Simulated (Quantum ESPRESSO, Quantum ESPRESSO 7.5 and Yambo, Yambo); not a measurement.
# Excitons of GaN (F-43m): kernels and approximations

How far does the k mesh set the exciton binding of GaN (F-43m)?

Method: PBE and many-body steps on it, plane waves, in Quantum ESPRESSO 7.5 and Yambo 5.3.0.

### Step 1. Starting point

It takes space group F-43m (No. 216, cubic). Conventional cell: a = 4.507 Å, b = 4.507 Å, c = 4.507 Å, α = 90.00°, β = 90.00°, γ = 90.00°. Nearest to Ga lie 4 N at 1.95 Å. Nearest to N lie 4 Ga at 1.95 Å. Farther neighbours and most contacts between anions are not listed.

The cell and positions are those that the Materials Project relaxed with its own functionals (PBE, PBE+U or r2SCAN), kept fixed. This is not the form that GaN usually takes at ambient conditions.

### Step 2. Empty states on the mesh, 4×4×4 mesh, 64 bands

This step: Quantum ESPRESSO 7.5; DFT, PBE, plane waves, norm-conserving pseudopotentials.

The sums over transitions need many empty states on a uniform mesh; this step solves for them.

Input file pw.in:

```
&control
  calculation = 'nscf'
  prefix = 'x'
  outdir = 'o'
  pseudo_dir = 'pseudo'
/
&system
  ibrav = 0
  nat = 2
  ntyp = 2
  ecutwfc = 104.0
  nbnd = 64
  force_symmorphic = .true.
/
&electrons
  conv_thr = 1e-9
  electron_maxstep = 80
  diago_full_acc = .true.
  diago_thr_init = 5e-6
/
ATOMIC_SPECIES
  Ga 69.723 Ga.upf
  N 14.007 N.upf
CELL_PARAMETERS angstrom
  0.0000000000 2.2535006075 2.2535006075
  2.2535006075 0.0000000000 2.2535006075
  2.2535006075 2.2535006075 0.0000000000
ATOMIC_POSITIONS crystal
  Ga 0.0000000000 0.0000000000 0.0000000000
  N 0.7500000000 0.7500000000 0.7500000000
K_POINTS automatic
  4 4 4 0 0 0
```

Started as:

```sh
> OMP_NUM_THREADS=1 mpirun -n 8 pw.x -nk 4 -in pw.in > pw.out
```

The log of the run:

```text
Program PWSCF v.7.5 starts

     This program is part of the open-source Quantum ESPRESSO suite
     for quantum simulation of materials; please cite
         "P. Giannozzi et al., J. Phys.:Condens. Matter 21 395502 (2009);
         "P. Giannozzi et al., J. Phys.:Condens. Matter 29 465901 (2017);
         "P. Giannozzi et al., J. Chem. Phys. 152 154105 (2020);
     in publications or presentations arising from this work. More details at

     Atomic positions and unit cell read from directory:
     o/x.save/

     Message from routine setup:
[...]
k =-0.3536-0.3536 0.3536 (  2788 PWs)   bands (ev):

[...]
79.3958  85.0606  86.8498  86.8498  89.7838  89.7838  91.5902  93.7965
    93.7965  94.3647  94.3647  94.4060  98.7773 101.7682 101.7682 102.7861

          k = 0.3536 0.0000 0.0000 (  2786 PWs)   bands (ev):

     [... further k-points ...]

     highest occupied, lowest unoccupied level (ev):    11.6293   13.3821

     XML data file, pseudopotentials, collected wavefunctions

=------------------------------------------------------------------------------=
   JOB DONE.
=------------------------------------------------------------------------------=
```

Elapsed: 1.9 s, on 8 MPI ranks of Arm Neoverse V2, shared host; peak memory 0.05 GiB.

This step gave:

```
gap                                                           : 1.753 eV
k of the valence top                                          : 0, 0, 0
k of the conduction bottom                                    : 0, 0, 0
least direct gap                                              : 1.753 eV
k points computed                                             : 8
lowest point of the top converged band, above the valence top : 77.4474 eV
```

On this mesh the gap is 1.753 eV.

The density comes from a self-consistent run that is not shown.

### Step 3. Conversion and set-up

This step: Yambo 5.3.0; conversion and set-up on PBE, plane waves, norm-conserving pseudopotentials.

The states are converted to the many-body program's format and the q mesh is built.

Started as:

```sh
> (cd o/x.save; p2y > p2y.log; mv SAVE ../..); yambo > setup.log
```

The log of the run:

```text
 Yambo, version 5.3.0

 [02] CORE Variables Setup
 =========================

  [02.01] Unit cells
  ==================

  Cell kind             :  FCC
  Atoms in the cell     :  Ga  N
  number of Ga atoms    :  1
  number of N  atoms    :  1

  List of atomic masses
  Mass of Ga    :  69.72300
  Mass of N     :  14.00700

  List of atomic coordinates    : [cc]
  Ga1       :  0.000000  0.000000  0.000000  order 1
  N1       :  6.387748  6.387748  6.387748  order 2

  Alat factors          :  4.258499  4.258499  4.258499 [a.u.]
  Direct lattice volume :  154.4542 [a.u.]
[...]
==========================================

 IBZ Q-points                                      :   8
 BZ  Q-points                                      :   64

 K/Q-points units:
 rlu = crystal or reduced units; cc = cartesian coordinates; iku = interal k-units

 Q [1]          [rlu]:  0.000000  0.000000  0.000000
 Q [2]          [rlu]:  0.10757E-16  0.10757E-16  0.25000
 Q [3]          [rlu]: -0.21514E-16 -0.21514E-16 -0.50000
[...]
Q [7]          [rlu]:  0.46183E-16 -0.50000     -0.50000
 Q [8]          [rlu]:  0.250000 -0.500000 -0.250000

  [03.01] X indexes
  =================

   [03.01.01] Sigma indexes
   ========================

 [06] Game Over & Game summary
```

### Step 4. Screening and self-energy, 4×4×4 mesh, 64 bands, screening to 163.3 eV

Now the one-shot GW correction: screening in the RPA, then the self-energy of the levels asked for.

This step: G0W0 on PBE, plane waves, norm-conserving pseudopotentials.

Input file gw1.in:

```
HF_and_locXC
gw0
dyson
ppa
em1d
rim_cut
RandQpts= 1000000
RandGvec= 1 RL
EXXRLvcs= 104 Ry
VXCRLvcs= 416 Ry
Chimod= "HARTREE"
% BndsRnXp
 1 | 64 |
%
NGsBlkXp= 12 Ry
% LongDrXp
 1 | 1 | 1 |
%
% GbndRnge
 1 | 64 |
%
DysSolver= "n"
ExtendOut
PPAPntXp= 27.21138 eV
% QPkrange
 1 | 1 | 12 | 15 |
%
```

Started as:

```sh
> OMP_NUM_THREADS=1 mpirun -n 8 yambo -F gw1.in -J gw1 -C gw1 > gw1.log
```

The log of the run:

```text
 Yambo, version 5.3.0

 [02] CORE Variables Setup
 =========================

  [... cell, symmetries and grids as in the set-up ...]

  [02.05] Energies & Occupations
  ==============================

  [X] === General ===
  [X] Electronic Temperature                        :  0.000000  0.000000 [eV K]
  [X] Bosonic    Temperature                        :  0.000000  0.000000 [eV K]
  [X] Finite Temperature mode                       : no
  [X] El. density                                   :  0.11360E+25 [cm-3]
[...]
Sx RL components                                 :  2741

   QP @ state[ 1 ] K range                          :  1  1
   QP @ state[ 1 ] b range                          :  12  15
   GF energies kind                                 : Perdew, Burke & Ernzerhof(X)+Perdew, Burke & Ernzerhof(C)
   GF WF`s kind                                     : Perdew, Burke & Ernzerhof(X)+Perdew, Burke & Ernzerhof(C)
   Xs energies kind                                 : Perdew, Burke & Ernzerhof(X)+Perdew, Burke & Ernzerhof(C)
   Xs WF`s kind                                     : Perdew, Burke & Ernzerhof(X)+Perdew, Burke & Ernzerhof(C)

 [11] Game Over & Game summary
```

Numbers from this step:

```yaml
g0w0_gap_on_the_points_computed: 2.530 eV
starting_gap_on_the_mesh: 1.753 eV
k_of_the_valence_top: 0, 0, 0
k_of_the_conduction_bottom: 0, 0, 0
least_direct_g0w0_gap_on_the_computed_points: 2.530 eV
```

The gap on the mesh goes from 1.75 eV to 2.53 eV, a correction of +0.78 eV.

The gap opens by 0.778 eV; the next steps shift the empty bands rigidly by 0.778 eV.

### Step 5. Empty states on the mesh, 4×4×4 mesh, 21 bands

This step: Quantum ESPRESSO 7.5; DFT, PBE, plane waves, norm-conserving pseudopotentials.

Changes to pw.in since step 2:

```diff
@@ -11,3 +11,3 @@
   ecutwfc = 104.0
-  nbnd = 64
+  nbnd = 21
   force_symmorphic = .true.
```

Started as:

```sh
> OMP_NUM_THREADS=1 mpirun -n 8 pw.x -nk 4 -in pw.in > pw.out
```

The log of the run:

```text
[banner, memory and clock lines left out]
Program PWSCF v.7.5 starts

     Atomic positions and unit cell read from directory:
     o/x.save/

     Message from routine setup:
     using ibrav=0 with symmetry is DISCOURAGED, use correct ibrav instead

     bravais-lattice index     =            0
     lattice parameter (alat)  =       6.0224  a.u.
     unit-cell volume          =     154.4542 (a.u.)^3
     number of atoms/cell      =            2
     number of atomic types    =            2
     number of electrons       =        26.00
[...]
-130.4589 -81.1984 -81.1979 -81.1979  -3.7464  -1.8262  -1.8262  -1.5707
    -1.5707  -1.5071   7.7858  11.1118  11.1118  15.7170  20.4400  22.4403
    22.4403  27.6520  28.4742  28.4742  34.2564

          k =-0.3536-0.3536 0.3536 (  2788 PWs)   bands (ev):

  -130.4588 -81.1992 -81.1981 -81.1981  -3.4070  -1.8011  -1.8011  -1.5283
    -1.5283  -0.2881   4.6109  10.6661  10.6661  16.3033  20.3576  22.0342
    22.0342  27.2744  31.2403  31.2403  34.7769

          k = 0.3536 0.0000 0.0000 (  2786 PWs)   bands (ev):

     [... further k-points ...]

     highest occupied, lowest unoccupied level (ev):    11.6293   13.3821

     XML data file, pseudopotentials, collected wavefunctions
```

The job ended after 1 s (8 MPI ranks; peak memory 0.05 GiB; 7.2 s of CPU time).

This step gave:

| Property | Result |
| --- | --- |
| gap | 1.753 eV |
| k of the valence top | 0, 0, 0 |
| k of the conduction bottom | 0, 0, 0 |
| least direct gap | 1.753 eV |
| k points computed | 8 |
| lowest point of the top converged band, above the valence top | 18.82 eV |

On this mesh the gap is 1.753 eV.

### Step 6. Conversion and set-up

This step: Yambo 5.3.0; conversion and set-up on PBE, plane waves, norm-conserving pseudopotentials.

Started as:

```sh
> (cd o/x.save; p2y > p2y.log; mv SAVE ../..); yambo > setup.log
```

The log of the run:

```text
 Yambo, version 5.3.0

 [02] CORE Variables Setup
 =========================

  [02.01] Unit cells
  ==================

  Cell kind             :  FCC
  Atoms in the cell     :  Ga  N
  number of Ga atoms    :  1
  number of N  atoms    :  1

  List of atomic masses
  Mass of Ga    :  69.72300
  Mass of N     :  14.00700

  List of atomic coordinates    : [cc]
  Ga1       :  0.000000  0.000000  0.000000  order 1
  N1       :  6.387748  6.387748  6.387748  order 2

  Alat factors          :  4.258499  4.258499  4.258499 [a.u.]
  Direct lattice volume :  154.4542 [a.u.]
[...]
==========================================

 IBZ Q-points                                      :   8
 BZ  Q-points                                      :   64

 K/Q-points units:
 rlu = crystal or reduced units; cc = cartesian coordinates; iku = interal k-units

 Q [1]          [rlu]:  0.000000  0.000000  0.000000
 Q [2]          [rlu]:  0.10757E-16  0.10757E-16  0.25000
 Q [3]          [rlu]: -0.21514E-16 -0.21514E-16 -0.50000
[...]
Q [7]          [rlu]:  0.46183E-16 -0.50000     -0.50000
 Q [8]          [rlu]:  0.250000 -0.500000 -0.250000

  [03.01] X indexes
  =================

   [03.01.01] Sigma indexes
   ========================

 [06] Game Over & Game summary
```

(Part 1 of 4 ends here.)

[Paths, hosts, dates, memory and timing lines, banners, echoed tables and standing remarks are left out of the program output.]

[Logs are printed without paths, hosts, clocks, repeated set-up lines and the standing remarks that a program may print on its own settings, such as how far it seeks lower states.]

[Runs of the session that timed out or met a known fault of the program may be left out.]

[Hosts, paths, dates, database ids (printed as entryN), source tags and the programs' standing remarks are cut or masked in the printed files.]
